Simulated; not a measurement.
# V_O (site 2) (−1) in a 72-atom cell of ThTi2O6 (C2/m)

How does the lattice of ThTi2O6 (C2/m) respond to V_O (site 2) at charge −1, and which states lie at the filling edge? The model is a cell of 72 host atoms with 1 O taken out.

Main program and level: unnamed code; plane-wave PAW DFT, PBEsol; relaxation and single points of a defect supercell at fixed charge in a uniform background.

### 1. Starting point

The cell holds 71 atoms: 8 Th, 16 Ti and 47 O. Its edges and angles: a = 7.618 Å, b = 10.564 Å, c = 13.084 Å, α = 71.9°, β = 73.1°, γ = 68.9°. It derives from ThTi2O6 (space group C2/m). Nearest the centre at fractional (0.173, 0.602, 0.553): Ti29 at 1.87 Å, Th28 at 2.32 Å, Th63 at 2.32 Å, O66 at 2.63 Å, O31 at 2.63 Å, O9 at 2.65 Å, O34 at 2.74 Å, O14 at 3.17 Å. The cell carries charge −1.

Coordinates:

```xyz
71
Lattice="0.0000 -7.6176 0.0000 -9.8532 -3.8088 0.0370 -2.9386 -3.8088 -12.1679" Properties=species:S:1:pos:R:3 pbc="T T T"
Th    0.0000    0.0000    0.0000
Ti   -1.8246   -1.9044   -2.3883
Ti   -4.5713   -5.7132   -3.6772
O    -1.3287   -3.8088   -2.4441
O    -5.0672   -3.8088   -3.6214
O    -1.1595   -1.9044   -0.6417
O    -2.7883   -5.7132   -4.1853
O    -3.6076   -1.9044   -1.8801
O    -5.2365   -5.7132   -5.4238
Th   -1.4693   -1.9044   -6.0840
Ti   -3.2939   -3.8088   -8.4722
Ti   -6.0406   -7.6176   -9.7612
O    -2.7980   -5.7132   -8.5281
O    -6.5364   -5.7132   -9.7053
O    -2.6287   -3.8088   -6.7257
O    -4.2576   -7.6176  -10.2693
O    -5.0769   -3.8088   -7.9641
O    -6.7057   -7.6176  -11.5077
Th   -4.9266   -1.9044    0.0185
Ti   -6.7512   -3.8088   -2.3698
Ti   -9.4979   -7.6176   -3.6587
O    -6.2554   -5.7132   -2.4256
O    -9.9938   -5.7132   -3.6029
O    -6.0861   -3.8088   -0.6232
O    -7.7149   -7.6176   -4.1668
O    -8.5342   -3.8088   -1.8617
O   -10.1631   -7.6176   -5.4053
Th   -6.3959   -3.8088   -6.0655
Ti   -8.2205   -5.7132   -8.4537
Ti  -10.9672   -9.5221   -9.7427
O    -7.7247   -7.6176   -8.5096
O   -11.4631   -7.6176   -9.6869
O    -9.1842   -9.5221  -10.2508
O   -10.0035   -5.7132   -7.9456
O   -11.6324   -9.5221  -11.4892
Th    0.0000   -3.8088    0.0000
Ti   -1.8246   -5.7132   -2.3883
Ti   -4.5713   -9.5221   -3.6772
O    -1.3287   -7.6176   -2.4441
O    -5.0672   -7.6176   -3.6214
O    -1.1595   -5.7132   -0.6417
O    -2.7883   -9.5221   -4.1853
O    -3.6076   -5.7132   -1.8801
O    -5.2365   -9.5221   -5.4238
Th   -1.4693   -5.7132   -6.0840
Ti   -3.2939   -7.6176   -8.4722
Ti   -6.0406  -11.4265   -9.7612
O    -2.7980   -9.5221   -8.5281
O    -6.5364   -9.5221   -9.7053
O    -2.6287   -7.6176   -6.7257
O    -4.2576  -11.4265  -10.2693
O    -5.0769   -7.6176   -7.9641
O    -6.7057  -11.4265  -11.5077
Th   -4.9266   -5.7132    0.0185
Ti   -6.7512   -7.6176   -2.3698
Ti   -9.4979  -11.4265   -3.6587
O    -6.2554   -9.5221   -2.4256
O    -9.9938   -9.5221   -3.6029
O    -6.0861   -7.6176   -0.6232
O    -7.7149  -11.4265   -4.1668
O    -8.5342   -7.6176   -1.8617
O   -10.1631  -11.4265   -5.4053
Th   -6.3959   -7.6176   -6.0655
Ti   -8.2205   -9.5221   -8.4537
Ti  -10.9672  -13.3309   -9.7427
O    -7.7247  -11.4265   -8.5096
O   -11.4631  -11.4265   -9.6869
O    -7.5554   -9.5221   -6.7072
O    -9.1842  -13.3309  -10.2508
O   -10.0035   -9.5221   -7.9456
O   -11.6324  -13.3309  -11.4892
```

Screening for the image-charge correction: ε∞ = principal values (5.17, 5.68, 5.77), ε0 = principal values (19.78, 32.54, 40.35), from a response run on this crystal (DFPT, PBEsol) at that run's own cell.

The cell's shortest repeat is 7.6 Å.

The run is spin-polarised, with the moment locked to 1 μB.

### 2. Relaxing the atoms, PBEsol

Each atom starts 0.05 Å or so off its site in a random direction: a symmetric start keeps its symmetry, and would miss off-centre moves and Jahn–Teller distortions. Forces are taken at the zone centre alone. The cell holds 1 electron more than the neutral one, with a uniform background that keeps it neutral on the whole. The electron count is odd, so at least one spin is unpaired; this run locks the moment at 1 μB.

qm1_M1.relax/input.yaml

```yaml
crystal:
  lattice:
    - [0.0, -3.80882009, 0.0]
    - [-4.92662436, -1.90441005, 0.01848505]
    - [-1.46928138, -1.90441005, -6.08396302]
  atoms:
    - { symbol: Th, position: [0.0, 0.0, 0.0] }
    - { symbol: Ti, position: [0.176814, 0.253052, 0.39332] }
    - { symbol: Ti, position: [0.823186, 0.746948, 0.60668] }
    - { symbol: O, position: [0.724027, 0.149763, 0.402183] }
    - { symbol: O, position: [0.275973, 0.850237, 0.597817] }
    - { symbol: O, position: [0.345101, 0.203703, 0.106094] }
    - { symbol: O, position: [0.975249, 0.360478, 0.689024] }
    - { symbol: O, position: [0.024751, 0.639522, 0.310976] }
    - { symbol: O, position: [0.654899, 0.796297, 0.893906] }
  supercell: [2, 2, 2]
  defects: [{ vacancy: 32 }]
total_charge: -1
basis:
  ecutwfc: 420
  xc_grid: 2
hamiltonian:
  xc: pbesol
  pseudopotentials: { kind: paw, paw: { folder: soft_1 }, xc_functional: pbe }
kpoints:
  mp_grid: { grid: [1, 1, 1] }
magnetization:
  spin_polarized: true
  initial_magnetization: 1
  spin_locking: { lock_magnetization: hard }
scf:
  occupations: { method: fixed }
  max_iter: 60
output:
  forces: true
  charged_corrections:
    epsilon: [[5.55, 0.0, 0.29], [0.0, 5.68, 0.0], [0.29, 0.0, 5.39]]
    static_epsilon: [[24.55, 0.0, 6.17], [0.0, 40.35, 0.0], [6.17, 0.0, 27.77]]
    defect_position: [0.172551, 0.601852, 0.553047]
relax:
  f_tol: 0.02
  max_steps: 60
  random_displacement: { amplitude: 0.05, seed: 9740 }
checkpoint:
  write: "../qm1_M1.relax.run"
  compress: false
  write_wavefunctions: true
  write_every: 100000
```

The run is started by

```console
$ dft run input.yaml --threads 4 --pin off --max-ram 17899MiB --backend cpu --events-out ev --progress --plain --runs-dir out
```

Numbers of over 12 decimals in the logs are rounded to 6 here.

What it wrote:

```text
[... repeated set-up lines and file paths are left out, and long positions are rounded to six places ...]
Engine: dft, aarch64-unknown-linux-gnu
Pseudopotentials: kind: paw
Pseudopotential: Th, paw, valence charge 12, recommended cutoff 420 eV (normal), soft_1/Th.paw
Pseudopotential: Ti, paw, valence charge 12, recommended cutoff 420 eV (normal), soft_1/Ti.paw
Pseudopotential: O, paw, valence charge 6, recommended cutoff 420 eV (normal), soft_1/O.paw
Functional definition: PBEsol
  exchange = pbesol_x
  correlation = pbesol_c
Crystal: 71 atoms, lattice volume = 914.134 Å³
Basis set: ecut = 420 eV, 17877 PW (Γ), exchange–correlation on 108×144×180 points (8 copies of the dense FFT grid, shifted against one another)
Bands: 357, of which v1, the nominal top of the filled ones, is band 286 counted from 1 (285 counted from 0)
Symmetry: 1 space group operations
k-points: 1
Non-local potential: Th, projectors of the file, l = 0: 3, l = 1: 2, l = 2: 2, l = 3: 3
Non-local potential: Ti, projectors of the file, l = 0: 3, l = 1: 2, l = 2: 3, l = 3: 1
Non-local potential: O, projectors of the file, l = 0: 2, l = 1: 2, l = 2: 1
PAW form: soft (Blöchl's): semilocal exchange-correlation on the pseudo side does not see the compensation charge
PAW frozen core: Th, regenerated for the run's functional, and the local potential with it (the file was generated under x = pbe(κ = 0.804, μ = 0.219515), c = pbe(β = 0.066725))
PAW frozen core: Ti, regenerated for the run's functional, and the local potential with it (the file was generated under x = pbe(κ = 0.804, μ = 0.219515), c = pbe(β = 0.066725))
PAW frozen core: O, regenerated for the run's functional, and the local potential with it (the file was generated under x = pbe(κ = 0.804, μ = 0.219515), c = pbe(β = 0.066725))
PAW one-centre angular grid: Th, 590 points (default); XC on 64 Gauss nodes
PAW one-centre angular grid: Ti, 590 points (default); XC on 64 Gauss nodes
PAW one-centre angular grid: O, 110 points (default); XC on 64 Gauss nodes
Initial density: superposition of atomic densities (chi_scale 0.1, normalization cell, long waves kept (reshape's long-wave potential 0.22 eV rms))
Starting moments: Σ|m| = 1 μB on 71 of 71 sites
Initial wavefunctions: pseudopotential atomic-orbital guess
Functional: x = pbesol(κ = 0.804, μ = 0.123457), c = pbesol(β = 0.046)
SCF iter   1: F=—  HF=-170549.185029 eV  |F-HF|=—  |Δ(HF+E_count)|=         —  Δρ=3.00e-2 (↑3.00e-2 ↓2.62e-2)  dr2=4.62e1  dr2_m=3.96e-1  M=1.000 μB ∫|m|=1.089 μB  β_m=0.30  ethr=3.10e-3  ⟨swp⟩=4.0  Hψ=2044  notcnv=0  defer=128
preconditioner: auto → Resta (q_TF=auto, 2.522 Å⁻¹)  ε∞=6.3  [insulator: Δε(μ)=0.067 eV  Ē_g=10.973 eV  n_scr=248 (ndim 8)  ℏωp=25.4 eV  f_vac=0.000  ε∞_Penn≈6.3]
[...]
Free energy (F): -170541.709192 eV
Harris-Foulkes:  -170541.709192 eV  (|F-HF|=3.50e-8)
Internal energy: -170541.709192 eV  (E = F + TS)
E sigma→0 (E₀):  -170541.709192 eV
Fermi energy:    11.535229 (↑ 11.535229, ↓ 11.363506) eV
--- Per-component energies (eV) ---
  E_band       = -3455.197625
  E_kinetic    = 14211.322664
  E_local      = -40487.597798  (includes V_loc(G=0)·N_el)
  E_nonlocal   = 4637.379136
  E_hartree    = 15697.709008
  E_xc         = -9949.079156
  E_vxc        = -8058.153711  (∫ρ·V_xc dr)
  E_paw        = -117008.493344  (= ΣΔE_a)
  E_vpaw       = -5153.601326  (= ΣTr[D̂ρ^β])
  E_aug_tail   = 0.035150  (compensation charges beyond the density's cutoff)
  E_ewald      = -37647.970390
  E_core_change = 4.985538  (= ΣΔE_core)
  E_smearing   = -0.000000  (= −TS)
  E_closure    = -0.000000  (closes the sum)
  E_deformation_potential = -18.528688  (in the stress; not in F)
  Σ components = -170541.709192   (vs F -170541.709192, Δ=0.00e0)
--- Forces (eV/Å), atoms counted from 1 ---
  atom   1  Th    -0.20674644     0.40746244    -0.17868495
  atom   2  Ti    -0.34996816    -0.01702163    -1.17620209
  [... 6 atoms left out ...]
  atom   9  O     -0.70447085     0.48250658    -0.99286578
  [... 4 atoms left out ...]
  atom  14  O      0.08827520    -0.16038554    -0.80983244
  [... 10 atoms left out ...]
  atom  25  O     -0.73465023     0.19789191    -0.18457129
  [... 2 atoms left out ...]
  atom  28  Th     0.10917673     0.72683845    -0.33382461
  atom  29  Ti     0.69836881    -0.09082790    -0.42287024
  [... 1 atom left out ...]
  atom  31  O      0.16378875     1.08454917     0.11703821
  [... 2 atoms left out ...]
  atom  34  O     -0.56096850    -0.04598265     0.96888735
  [... 25 atoms left out ...]
  atom  60  O      0.09690154    -0.07391151    -0.69134020
  [... 2 atoms left out ...]
  atom  63  Th    -0.67692299    -0.67951019     0.18064707
  [... 2 atoms left out ...]
  atom  66  O     -0.03739935    -0.65913745     0.76152640
  [... 5 atoms left out ...]
  max |Σ_I F_I| component: 1.82e-5 eV/Å
--- Charged-cell corrections in eV (Makov–Payne, q = -1.000 e, ε = [[24.550, 0.000, 6.170], [0.000, 40.350, 0.000], [6.170, 0.000, 27.770]]) ---
  F (periodic)     = -170541.709192  (uncorrected; the corrections below are reported, never added to it)
  E_corr1          = +0.061584  (monopole, q²α_M/2ε̄L, of the cell on which ε is isotropic)
  F Makov-Payne    = -170541.647608  (F + E_corr1; no measured alignment; for a localised charge, not one spread in a band: unchecked)
  no potential alignment in this run, which stands beside a crystal: run the host's input off dft write-host-input, and read the two finished runs by dft place-levels (neither reads a slab, a wire or a sheet, whose cell leaves a vacuum)
--- Band table (eV) ---
  k-point 0 ↑: bands = ["-47.3135", "-47.3013", "-47.2664", "-47.2581", [... 349 left out ...] "14.2837", "14.3113", "14.3388", "14.3624"]
  k-point 0 ↓: bands = ["-47.2275", "-47.2023", "-47.1856", "-47.1844", [... 349 left out ...] "14.2858", "14.3087", "14.3406", "14.3653"]
End of that report.
Error: did not converge after 60 iterations: dr2 = 1.36e-2 (threshold 1.00e-4), under the density mixer `msr1`, which `scf.mixing.algorithm: auto` chose by the deck's other keys (type `scf.mixing.algorithm: msr1` to keep it); [...]
[key lines of the parts left out:]
Magnetization: 1.0000 μB (286.0000 up, 285.0000 down)
```

Wall time 2.3 min (4 threads of Arm Neoverse V2, shared host); peak memory 2 GiB.

No converged result was reached; the numbers in the log don't describe the system.

The program's message: “Error: did not converge after 60 iterations: dr2 = 1.36e-2 (threshold 1.00e-4), under the density mixer `msr1`, which `scf.mixing.algorithm: auto` chose by the deck's other keys (type `scf.mixing.algo …”

### 3. Relaxation

Each atom starts 0.05 Å or so off its site in a random direction: a symmetric start keeps its symmetry, and would miss off-centre moves and Jahn–Teller distortions. Forces are taken at the zone centre alone. The cell holds 1 electron more than the neutral one, with a uniform background that keeps it neutral on the whole. The electron count is odd, so at least one spin is unpaired; this run locks the moment at 1 μB.

Run again with a Fermi–Dirac width of 0.01 eV in place of fixed occupations.

qm1_M1.relax_smeared/input.yaml, as its differences from qm1_M1.relax/input.yaml of step 2:

```diff
@@ -31,3 +31,3 @@
 scf:
-  occupations: { method: fixed }
+  occupations: { method: fermi_dirac, width: 0.01 }
   max_iter: 60
@@ -44,3 +44,3 @@
 checkpoint:
-  write: "../qm1_M1.relax.run"
+  write: "../qm1_M1.relax_smeared.run"
   compress: false
```

What it wrote:

```text
[...]
Warning: where an SCF of this run starts from atoms to list the orders of its open shells, Th (sites 0, 9, 18, 27, 35, 44, 53, 62, from 0) starts with 0.34 μB on its 5f shell, in the place of the 0.01 μB that the deck gives it: an open f shell starts with all [...]
[...]
Crystal: 71 atoms, lattice volume = 914.134 Å³
Basis set: ecut = 420 eV, 17877 PW (Γ), exchange–correlation on 108×144×180 points (8 copies of the dense FFT grid, shifted against one another)
Bands: 357, of which v1, the nominal top of the filled ones, is band 286 counted from 1 (285 counted from 0)
Symmetry: 1 space group operations
k-points: 1
[...]
Starting moments: Σ|m| = 1 μB on 71 of 71 sites
[...]
SCF iter   1: F=—  HF=-170415.400141 eV  |F-HF|=—  |Δ(HF+E_count)|=         —  Δρ=2.75e-2 (↑2.46e-2 ↓2.75e-2)  dr2=3.60e1  dr2_m=4.07e-1  M=1.000 μB ∫|m|=1.135 μB  β_m=0.30  ethr=3.10e-3  ⟨swp⟩=6.0  Hψ=2354  notcnv=0  defer=71
[...]
SCF iter  17: F=-170541.709376 eV  HF=-170541.709376 eV  |F-HF|=3.65e-7  |Δ(HF+E_count)|=   6.38e-7  Δρ=3.89e-6 (↑3.89e-6 ↓2.24e-6)  dr2=4.91e-7  dr2_m=1.67e-8  M=1.000 μB ∫|m|=1.776 μB  ethr=1.89e-10  ⟨swp⟩=5.0  Hψ=1839  notcnv=0
SCF 1 converged in 17 iterations: F = -170541.709376 eV  dr2 = 4.91e-7
[...]
relax step   1: F+E_penalty+E_count = -170541.70937551 eV  Δ(F+E_penalty+E_count) = +0.000e0 eV  max|allowed force component| = 1.933e0 eV/Å  Δτ_max = 0.0000 Å  (17 SCF iters, dr2 threshold 1.00e-5 eV, accepted)
[... the SCF cycles and remarks between the steps are left out from here to the last step ...]
relax step   2: F+E_penalty+E_count = -170542.66854495 eV  Δ(F+E_penalty+E_count) = -9.592e-1 eV  max|allowed force component| = 1.225e0 eV/Å  Δτ_max = 0.1619 Å  (14 SCF iters, dr2 threshold 1.00e-4 eV, accepted)
relax step   3: F+E_penalty+E_count = -170543.16221223 eV  Δ(F+E_penalty+E_count) = -4.937e-1 eV  max|allowed force component| = 8.354e-1 eV/Å  Δτ_max = 0.2000 Å  (12 SCF iters, dr2 threshold 9.38e-5 eV, accepted)
relax step   4: F+E_penalty+E_count = -170543.33776297 eV  Δ(F+E_penalty+E_count) = -1.756e-1 eV  max|allowed force component| = 3.297e-1 eV/Å  Δτ_max = 0.2000 Å  (11 SCF iters, dr2 threshold 1.00e-4 eV, accepted)
relax step   5: F+E_penalty+E_count = -170543.43008589 eV  Δ(F+E_penalty+E_count) = -9.232e-2 eV  max|allowed force component| = 1.688e-1 eV/Å  Δτ_max = 0.1258 Å  (19 SCF iters, dr2 threshold 1.69e-5 eV, accepted)
relax step   6: F+E_penalty+E_count = -170543.44088517 eV  Δ(F+E_penalty+E_count) = -1.080e-2 eV  max|allowed force component| = 8.059e-2 eV/Å  Δτ_max = 0.0290 Å  (17 SCF iters, dr2 threshold 4.44e-6 eV, accepted)
relax step   7: F+E_penalty+E_count = -170543.44303995 eV  Δ(F+E_penalty+E_count) = -2.155e-3 eV  max|allowed force component| = 3.159e-2 eV/Å  Δτ_max = 0.0199 Å  (19 SCF iters, dr2 threshold 1.48e-6 eV, accepted)
SCF iter   1: F=—  HF=-170543.443639 eV  |F-HF|=—  |Δ(HF+E_count)|=         —  Δρ=1.61e-4 (↑1.61e-4 ↓1.43e-4)  dr2=5.81e-4  dr2_m=3.18e-5  M=1.000 μB ∫|m|=3.128 μB  β_m=0.65  ethr=1.14e-6  ⟨swp⟩=4.5  Hψ=1615  notcnv=0  defer=118
[...]
SCF iter  20: F=-170543.443449 eV  HF=-170543.443449 eV  |F-HF|=6.61e-9  |Δ(HF+E_count)|=  2.91e-11  Δρ=5.03e-7 (↑5.03e-7 ↓3.88e-8)  dr2=7.20e-9  dr2_m=4.98e-10  M=1.000 μB ∫|m|=3.128 μB  ethr=1.01e-12  ⟨swp⟩=1.0  Hψ=1436  notcnv=0
the starting moments were not kept: 3 of 71 ended reversed and 15 kept their direction, counting a site from 0.1 of the cell's largest site moment. [...]
SCF 8 converged in 20 iterations: F = -170543.443449 eV  dr2 = 7.20e-9
relax step   8: F+E_penalty+E_count = -170543.44344928 eV  Δ(F+E_penalty+E_count) = -4.093e-4 eV  max|allowed force component| = 5.620e-3 eV/Å  Δτ_max = 0.0045 Å  (20 SCF iters, accepted)
NSCF: frozen V_eff on 1 k-points
the band table was solved once a step of the walk had ended and its energy, with any forces and stress, was formed, with the checks that follow a solve (3013 applications of the Hamiltonian). They found nothing against the state; [...]
SCF converged after 20 iterations
Stability checked in part: among states of this total moment the steps that led to this state did not find it unstable. No probe was made; neither looks for a lower state of another moment (fixed_total_moment; see scf.lower_state_search)
Magnetization: 1.0000 μB (286.0000 up, 285.0000 down)
Absolute magnetization: 3.1691 μB (∫|ρ↑−ρ↓|, with the PAW one-centre terms)
[...]
Per-site moments (μB) at R_I (Å): [(0.00214096, 0.955438), (0.080565, 0.771793), (0.110725, 0.762711), [... 68 left out ...]
Free energy (F): -170543.443449 eV
[...]
Internal energy: -170543.429662 eV  (E = F + TS)
E sigma→0 (E₀):  -170543.436556 eV
Entropy (-TS):   -0.013788 eV (-0.194 meV/atom)
Fermi energy:    11.568924 (↑ 11.569029, ↓ 11.382866) eV
[...]
--- Forces (eV/Å), atoms counted from 1 ---
  atom   1  Th    -0.00242409     0.00225613    -0.00157415
  atom   2  Ti    -0.00053948     0.00122458    -0.00248376
  [... 6 atoms left out ...]
  atom   9  O     -0.00118662    -0.00022337    -0.00196049
  [... 4 atoms left out ...]
  atom  14  O      0.00078936    -0.00041067    -0.00257828
  [... 10 atoms left out ...]
  atom  25  O     -0.00211928    -0.00051374     0.00315147
  [... 2 atoms left out ...]
  atom  28  Th     0.00219453     0.00463624    -0.00014564
  atom  29  Ti     0.00484898     0.00284265    -0.00088342
  [... 1 atom left out ...]
  atom  31  O     -0.00322961    -0.00298404     0.00090793
  [... 2 atoms left out ...]
  atom  34  O      0.00142776     0.00032946    -0.00112814
  [... 25 atoms left out ...]
  atom  60  O     -0.00129536     0.00072597     0.00220845
  [... 2 atoms left out ...]
  atom  63  Th    -0.00124866    -0.00323867    -0.00057607
  [... 2 atoms left out ...]
  atom  66  O     -0.00175093    -0.00046316    -0.00007977
  [... 5 atoms left out ...]
  max |Σ_I F_I| component: 9.54e-6 eV/Å
[...]
--- Band table (eV) ---
[...]
--- Relaxed structure (8 steps of the walk, 8 accepted, 0 SCFs on fresh bases) ---
  F+E_penalty+E_count = -170543.44344928 eV   max|allowed force component| = 5.620e-3 eV/Å
  atoms:
    - { symbol: Th, position: [0.000487, 6.948371650428056e-5, 0.000826] }
    - { symbol: Ti, position: [0.088945, 0.125757, 0.198078] }
    [... 6 atoms left out ...]
    - { symbol: O, position: [0.318494, 0.416994, 0.447568] }
    [... 4 atoms left out ...]
    - { symbol: O, position: [0.136944, 0.424113, 0.803680] }
    [... 10 atoms left out ...]
    - { symbol: O, position: [0.480454, 0.679559, 0.347082] }
    [... 2 atoms left out ...]
    - { symbol: Th, position: [-0.005149, 0.498327, 0.500075] }
    - { symbol: Ti, position: [0.084579, 0.625730, 0.707181] }
    [... 1 atom left out ...]
    - { symbol: O, position: [0.361920, 0.577021, 0.686694] }
    [... 2 atoms left out ...]
    - { symbol: O, position: [0.017301, 0.815084, 0.652754] }
    [... 25 atoms left out ...]
    - { symbol: O, position: [0.994604, 0.679573, 0.347047] }
    [... 2 atoms left out ...]
    - { symbol: Th, position: [0.508720, 0.498053, 0.499954] }
    [... 2 atoms left out ...]
    - { symbol: O, position: [0.876017, 0.577102, 0.686588] }
    [... 5 atoms left out ...]
```

Run time: 5.5 min. Hardware: 4 threads; peak memory 2.2 GiB; 21 min of CPU time.

The steps of the relaxation:

```tsv
step	energy less that of the first step (eV)	largest force component (eV/Å)
1	0.0000	1.9333
2	-0.9592	1.2253
3	-1.4528	0.8354
4	-1.6284	0.3297
5	-1.7207	0.1688
6	-1.7315	0.0806
7	-1.7337	0.0316
8	-1.7341	0.0056
```

The atoms that moved most (Å, from the sites as typed, ahead of the random displacement, the mean shift of all atoms taken out):

```tsv
atom	dx	dy	dz	length
O66	0.024	-0.054	0.179	0.188
O31	0.025	0.054	0.178	0.187
O9	-0.184	0.000	-0.004	0.184
Ti29	-0.019	-0.002	-0.126	0.127
O68	-0.053	0.001	0.087	0.102
O49	0.003	0.000	0.090	0.090
O44	0.040	-0.001	-0.077	0.086
O40	-0.013	-0.009	-0.074	0.075
```

The largest force component ends at 0.0056 eV/Å, within the tolerance of 0.02 eV/Å. The energy fell by 1.73 eV, counted from the randomly displaced start.

The atoms nearest to the centre after the run:

```tsv
atom	distance (Å)
Ti29	1.997
Th28	2.365
Th63	2.378
O66	2.463
O31	2.473
O9	2.484
O34	2.680
O60	3.118
O25	3.126
```

(Part 1 of 2 ends here.)

[Logs are printed without paths, hosts, clocks, repeated set-up lines and the standing remarks that a program may print on its own settings, such as how far it seeks lower states.]

[Hosts, paths, dates, database ids (printed as entryN), source tags and the programs' standing remarks are cut or masked in the printed files.]

[A defect's name tells the site on which it was built; relaxed atoms can leave that site.]

[For some hosts the program warned that the k-mesh of the response run may be too coarse for force constants and the static dielectric constant; such warnings are not shown here.]
